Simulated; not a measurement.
# From LDA to G0W0: SrSnO3 (Pm-3m)

Wanted: the gap of SrSnO3 (Pm-3m) with a many-body correction, and the time that it takes.

Calculated with an electronic-structure code; LDA, then G0W0 on it, plane waves, PAW.

Most raw output is cut from this account.

The database entry behind the starting cell is an old determination (1946), so it need not match the best structure at ambient conditions.

In doubt: masses and optical values from hybrid runs of this build are listed as unsure (in some of the runs), which bears on the screening that GW takes from such a start.

## (1) Set-up

It takes space group Pm-3m (No. 221, cubic). Conventional cell: a = 4.025 Å, b = 4.025 Å, c = 4.025 Å, α = 90.00°, β = 90.00°, γ = 90.00°. Nearest to Sr lie 12 O at 2.85 Å. Nearest to Sn lie 6 O at 2.01 Å. Nearest to O lie 2 Sn at 2.01 Å and 4 Sr at 2.85 Å. Farther neighbours and most contacts between anions are not listed.

The cell and positions come from the Crystallography Open Database and are kept as given unless a step says otherwise. The default PAW set here is soft_2. Its files were made with PBE.

## (2) Bands along the symmetry lines

Levels along a band path and on the mesh show where this functional puts the band edges.

This step: DFT, LDA, plane waves, PAW.

Contents of input.yaml:

```yaml
crystal:
  lattice:
    - [4.0254, 0.0, 0.0]
    - [0.0, 4.0254, 0.0]
    - [0.0, 0.0, 4.0254]
  atoms:
    - { symbol: Sr, position: [0.5, 0.5, 0.5] }
    - { symbol: Sn, position: [0.0, 0.0, 0.0] }
    - { symbol: O, position: [0.5, 0.0, 0.0] }
    - { symbol: O, position: [0.0, 0.5, 0.0] }
    - { symbol: O, position: [0.0, 0.0, 0.5] }
kpoints:
  mp_grid: { grid: [6, 6, 6] }
  band_path:
    path:
      - [[0.0, 0.0, 0.0], [0.0, 0.5, 0.0], [0.5, 0.5, 0.0], [0.0, 0.0, 0.0], [0.5, 0.5, 0.5], [0.0, 0.5, 0.0]]
      - [[0.5, 0.5, 0.5], [0.5, 0.5, 0.0]]
    npoints: 10
hamiltonian:
  xc: lda
scf:
  occupations: { method: fermi_dirac, width: 0.02 }
  n_extra_bands: 5
output:
  eigenvalues: true
  write_density: true
  write_potential: true
  elf: true
  volumetric_format: npy
```

The run is started by

```bash
> dft run input.yaml --threads 3 --pin off --max-ram 92160MiB --backend cuda --events-out ev --progress --plain --runs-dir out --devices 1 --max-vram 13GiB  # rebuilt from the run's record
```

It took 6.3 s on 1 × NVIDIA H100 80GB HBM3 (shared by 6 runs) with 3 threads of AMD EPYC 7R13 (Zen 3), shared host; peak memory 0.94 GiB; 2.8 s of CPU time.

Numbers from this step:

- filled bands: 21
- gap: 1.624 eV
- valence top at: R
- conduction bottom at: Γ
- least direct gap: 2.486 eV

Over mesh and path the gap is 1.624 eV, from k = (0.500, 0.500, 0.500) to k = Γ. The least direct gap found is 2.486 eV, at k = Γ.

The electronic bands at the labelled points (eV, zero at the top of the highest nominally filled band):

```
    point  band 18  band 19  band 20  band 21  band 22  band 23  band 24  band 25
        Γ    -1.14    -0.86    -0.86    -0.86     1.62     5.12     5.12     5.88
  halfway    -1.29    -1.29    -1.01    -1.01     3.49     5.93     6.00     7.11
        X    -1.32    -1.32    -1.26    -1.26     5.62     6.82     6.90     7.56
  halfway    -1.55    -1.49    -1.05    -0.57     6.28     7.25     7.72     7.96
        M    -1.76    -1.76    -0.62    -0.08     7.11     7.73     8.50     8.80
  halfway    -1.47    -1.20    -1.13    -0.57     4.53     6.43     6.83     7.46
        Γ    -1.14    -0.86    -0.86    -0.86     1.62     5.12     5.12     5.88
  halfway    -2.08    -0.66    -0.66    -0.60     5.10     6.87     6.87     7.44
        R    -0.60     0.00     0.00     0.00     5.56     5.56     5.56     8.84
  halfway    -1.40    -0.85    -0.73    -0.43     6.30     6.96     7.39     7.83
        X    -1.32    -1.32    -1.26    -1.26     5.62     6.82     6.90     7.56
jump to R    -0.60     0.00     0.00     0.00     5.56     5.56     5.56     8.84
  halfway    -0.70    -0.70    -0.61    -0.04     6.33     6.65     6.65     8.31
        M    -1.76    -1.76    -0.62    -0.08     7.11     7.73     8.50     8.80
```

Valence density in the ac plane at fractional y = 0.000, with atoms of Sn and O within 0.2 Å of it. It is the smooth field of the valence electrons, not physical close to the nuclei.

Ten even steps from '_' (0 e/Å³) to '@' (15 e/Å³), each cell a mean:
```
##==..____..----::..____::++
--::________......______..::
____________________________
____________________________
..________________________..
--::____________________..::
==--..__________________..--
--::____________________..--
....______________________..
____________________________
____________________________
....__________..__________..
**==..____..::--::______::==
@@**..____..--==--..____--##
```
Columns run along a (4.0 Å), rows up along c (4.0 Å). Atoms in or near the plane, at fractional coordinates: Sn at (0.00, 0.00), O at (0.50, 0.00), O at (0.00, 0.50).

Electrostatic potential energy in the ac plane at fractional y = 0.000, with atoms of Sn and O within 0.2 Å of it. With pseudopotentials it is smooth inside the atoms' cores, unlike the true potential.

Values in eV, 14 rows by 14 columns, each cell a mean:
```
 31  27  -1  -5   4 -13 -31 -35 -26  -6   2  -7  10  29
 15   6  -7  -1   8   3 -14 -18  -8   6   6  -4  -4  10
 -7  -7  -1   7  12  13  12  11  13  13  10   5  -4  -7
  1   3   8  11  13  14  15  15  15  14  13  10   6   2
-12  -3  10  13  14  15  15  15  15  15  14  13   6  -6
-32 -23   3  14  15  14  14  14  14  15  15  13  -8 -26
-39 -32  -6  13  15  14  14  14  14  15  15  11 -18 -35
-37 -29  -2  13  15  14  14  14  14  15  15  12 -14 -31
-18  -9  10  14  15  15  14  14  14  15  14  13   3 -13
  1   5  10  12  14  15  15  15  15  14  13  12   8   4
 -6  -5   2   8  12  14  13  13  14  13  11   7  -1  -5
  3  -3  -6   2  10  10  -2  -6   3  10   8  -1  -7  -1
 31  23  -3  -5   5  -9 -29 -32 -23  -3   3  -7   6  27
 31  31   3  -6   1 -18 -37 -39 -32 -12   1  -7  15  31
```
Columns run along a (4.0 Å; values clipped at the 3rd and 97th percentile), rows up along c (4.0 Å). Atoms in or near the plane, at fractional coordinates: Sn at (0.00, 0.00), O at (0.50, 0.00), O at (0.00, 0.50).

## (3) The quasiparticle correction

G0W0 replaces the xc potential by a self-energy built once from the orbitals of the start. Levels are corrected in the window of bands that the input names, at points of the mesh.

This step: G0W0 on LDA, plane waves, PAW.

input.yaml, the sections that differ from step 2:

```yaml
kpoints:
  mp_grid: { grid: [4, 4, 4] }
scf:
  occupations: { method: fixed }
gw:
  n_empty_bands: 516
  ecut_chi: 230.0
  qp_bands: [v2, c2]
  qp_kpoints: band_edges
  screening: { model: contour_deformation }
# crystal, hamiltonian: as in step 2
# output: removed
```

Run time: 16 s. Hardware: 1 × NVIDIA H100 80GB HBM3 (shared by 6 runs) with 3 threads; peak memory 1.7 GiB; 21 s of CPU time.

Numbers from this step:

```yaml
bands_summed: 537
rpa_eps_infinity_on_this_mesh_eigenvalues: 4.238, 4.238, 4.238
plane_waves_in_the_screening_matrix: 485
q_points_in_the_mesh: 64
g0w0_gap_over_the_corrected_points: 3.487 eV
k_of_the_valence_top: -0.5, -0.5, -0.5
k_of_the_conduction_bottom: 0, 0, 0
starting_gap_on_the_mesh: 1.622 eV
z_at_the_valence_top: 0.7549
z_at_the_conduction_bottom: 0.8234
least_direct_g0w0_gap_over_the_corrected_points: 4.337 eV
```

Over 6 of 10 irreducible mesh points the G0W0 gap is 3.487 eV, from k = (-0.500, -0.500, -0.500) to k = Γ. The LDA gap of this run on the mesh is 1.622 eV. The two states that bound the G0W0 gap lie that far apart at the start, so the correction of the gap is 3.487 − 1.622 = +1.865 eV. The start of this run differs from the step before in mesh (6×6×6 and 4×4×4).

Labels follow the order of the start: v1 is the top filled band, c1 the lowest empty one; levels that stay degenerate share a row, the window can cut a multiplet, doubted levels are not marked in this list, bands outside the window were not corrected, and the list may be a part of the corrected levels. The levels before and after the correction (eV, zero at the valence-band top of each column):

```
           conduction bottom  valence top
Kohn-Sham               1.62         0.00
     G0W0               3.49         0.00
```

```
                            level  occupation  energy (eV)
Kohn-Sham                 Γ v2-v1           2       -0.863
Kohn-Sham                    Γ c1           0        1.622
Kohn-Sham                    Γ c2           0        5.124
Kohn-Sham  (-0.5 -0.5 -0.5) v2-v1           2        0.000
Kohn-Sham  (-0.5 -0.5 -0.5) c1-c2           0        5.554
     G0W0                 Γ v2-v1           2       -0.851
     G0W0                    Γ c1           0        3.487
     G0W0                    Γ c2           0        7.162
     G0W0  (-0.5 -0.5 -0.5) v2-v1           2        0.000
     G0W0  (-0.5 -0.5 -0.5) c1-c2           0        7.624
```

The parts of the quasiparticle energy for the two states that bound the G0W0 gap, in eV on the run's own scale (QP = start + Σx + Σc − Vxc, with Σc at the quasiparticle energy):

```
             edge                         k  band   start       Σx      Σc      Vxc      Z      QP
      valence top  (-0.500, -0.500, -0.500)    20   9.539  −26.362   4.435  −20.978  0.755   8.590
conduction bottom                         Γ    22  11.161  −14.699  −4.088  −19.703  0.823  12.076
```

## (4) Spin-orbit coupling

This run has two-component orbitals with spin-orbit coupling.

This step: DFT, LDA with spin-orbit coupling, plane waves, PAW.

input.yaml, the sections that differ from step 3:

```yaml
kpoints:
  mp_grid: { grid: [6, 6, 6] }
  band_path:
    path: [[0.0, 0.0, 0.0], [0.0, 0.5, 0.0], [0.5, 0.5, 0.0], [0.5, 0.5, 0.5]]
    npoints: 1
scf:
  occupations: { method: fixed }
  n_extra_bands: 10
magnetization:
  noncollinear: true
  spin_orbit: true
output:
  eigenvalues: true
# crystal, hamiltonian: as in step 3
# gw: removed
```

It took 5 s on 1 × NVIDIA H100 80GB HBM3 (shared by 6 runs) with 3 threads; peak memory 0.95 GiB; 5.5 s of CPU time.

This step gave:

```
gap                  : 1.625 eV
valence top at       : R
conduction bottom at : Γ
least direct gap     : 2.469 eV
```

Over mesh and listed points the gap is 1.625 eV, from k = (0.500, 0.500, 0.500) to k = Γ. The least direct gap found is 2.469 eV, at k = Γ. LDA+SOC against LDA: 1.625 − 1.624 = +0.001 eV, with the same mesh, set of files (read in its fully relativistic form for the spin-orbit run) and cutoff, and both edges at the same k points. The spin-orbit run sees mesh and listed points alone, so its gap is an upper bound: the coupling can move an edge off these points, and the change over the zone, its sign included where it is small, is not known.

## (5) Side by side

Each gap is the least one over the points named; times are wall times on shared hosts, not benchmarks. A G0W0 time includes the run's own self-consistent start. Runs with listed points see these and the mesh alone, so an edge that moves elsewhere is missed. Rows marked * are further runs, not shown as steps, whose inputs differ from the G0W0 step on the same start in the columns given; solver thresholds can differ too. Symmetry makes (0.500, 0.500, 0.500) and (-0.500, -0.500, -0.500) one point.

```
    level   mesh       files, cutoff    bands summed, screening                           points  gap (eV)               valence top  conduction bottom  least direct gap (eV)   time
      LDA  6×6×6  soft_2 PAW, 420 eV                          -                    mesh and path     1.624     (0.500, 0.500, 0.500)                  Γ                  2.486  6.3 s
  LDA+SOC  6×6×6  soft_2 PAW, 420 eV                          -           mesh and listed points     1.625     (0.500, 0.500, 0.500)                  Γ                  2.469    5 s
G0W0@LDA*  4×4×4  soft_2 PAW, 420 eV                 105, 69 eV  6 of 10 irreducible mesh points     3.482  (-0.500, -0.500, -0.500)                  Γ                  4.328  7.9 s
G0W0@LDA*  4×4×4  soft_2 PAW, 420 eV                261, 138 eV  6 of 10 irreducible mesh points     3.453  (-0.500, -0.500, -0.500)                  Γ                  4.312   11 s
 G0W0@LDA  4×4×4  soft_2 PAW, 420 eV                537, 230 eV  6 of 10 irreducible mesh points     3.487  (-0.500, -0.500, -0.500)                  Γ                  4.337   16 s
G0W0@LDA*  4×4×4  soft_2 PAW, 420 eV  537, 230 eV, plasmon pole  6 of 10 irreducible mesh points     3.477  (-0.500, -0.500, -0.500)                  Γ                  4.354   13 s
```

## (6) Outcome

```
LDA gap over mesh and path                        : 1.624 eV, from k = (0.500, 0.500, 0.500) to k = Γ
G0W0@LDA gap over 6 of 10 irreducible mesh points : 3.487 eV, from k = (-0.500, -0.500, -0.500) to k = Γ
LDA+SOC gap over mesh and listed points           : 1.625 eV
GW settings                                       : 4×4×4 mesh, 516 empty bands, screening to 230 eV
known limits                                      : finite bands, screening cutoff and k mesh; no spin-orbit coupling in G0W0
```

Over 6 of 10 irreducible mesh points the G0W0 gap is 3.487 eV, from k = (-0.500, -0.500, -0.500) to k = Γ. The LDA gap of this run on the mesh is 1.622 eV. The two states that bound the G0W0 gap lie that far apart at the start, so the correction of the gap is 3.487 − 1.622 = +1.865 eV. The valence state moves by 8.590 − 9.539 = −0.949 eV and the conduction state by 12.076 − 11.161 = +0.915 eV, on the run's own scale; with 105 bands the edge states move by −0.363 and +1.497 eV, so the split between the edges depends on the bands and cutoff. Both edges that LDA shows over mesh and path lie at k points where levels were corrected. Levels at other points were not corrected, so a lower G0W0 gap elsewhere in the zone is not ruled out. From 105 bands and 69 eV to 537 bands and 230 eV the gap moves by 3.487 − 3.482 = +0.005 eV (rung by rung 3.482, 3.453, 3.487 eV); bands and screening cutoff rise together, so their parts are not told apart. The gap turns back along the series (3.482, 3.453, 3.487 eV), so no line is drawn and the limit is not known. With the plasmon pole model in place of the contour deformation model and all else as in the G0W0@LDA row with 537 bands, the gap differs by 3.477 − 3.487 = −0.010 eV. G0W0 on other starts in this series, not shown as steps and not all at these settings: 4.368 eV on HSE06 (4×4×4, soft_2 PAW, 537 bands, 230 eV) and 4.574 eV on PBE0 (4×4×4, soft_2 PAW, 537 bands, 230 eV). LDA+SOC against LDA: 1.625 − 1.624 = +0.001 eV, with the same mesh, set of files (read in its fully relativistic form for the spin-orbit run) and cutoff, and both edges at the same k points. The spin-orbit run sees mesh and listed points alone, so its gap is an upper bound: the coupling can move an edge off these points, and the change over the zone, its sign included where it is small, is not known. What spin-orbit coupling does to the G0W0 levels was not computed, so no sum with the G0W0 gap is formed. The G0W0 runs are scalar-relativistic. This is the ideal cubic cell; tilts or off-centring, which many perovskites show locally, are not in it. No pair of G0W0 runs that differ in the mesh alone is shown (4×4×4 is a supercell whose nearest images lie 16 Å apart), so the error from the mesh is not known here. G0W0@LDA runs of this series with other atomic data on the same mesh, not shown as steps, give 3.668 eV (hard PAW, 930 eV, 790 bands, screening to 299 eV); where bands and cutoffs differ too, the part of the files is not isolated.

[Paths, hosts, dates, memory and timing lines, banners, echoed tables and standing remarks are left out of the program output.]

[Logs are printed without paths, hosts, clocks, repeated set-up lines and the standing remarks that a program may print on its own settings, such as how far it seeks lower states.]

[Runs of the session that timed out or met a known fault of the program may be left out.]

[Cells called generated may have been cut or substituted from an entry of the Crystallography Open Database or the Materials Project.]

[Hosts, paths, dates, database ids (printed as entryN), source tags and the programs' standing remarks are cut or masked in the printed files.]

[Where an RPA ε∞ is given, it is that of the G0W0 mesh and is not shown converged in it. Names of k-points follow the symmetry that the program found, which can be lower than the space group named. Band edges on a path are those of the sampled points; other points can move an edge, and change direct to indirect where valleys lie close.]

[Hybrid gaps are those of their k-mesh and are not shown converged in it.]
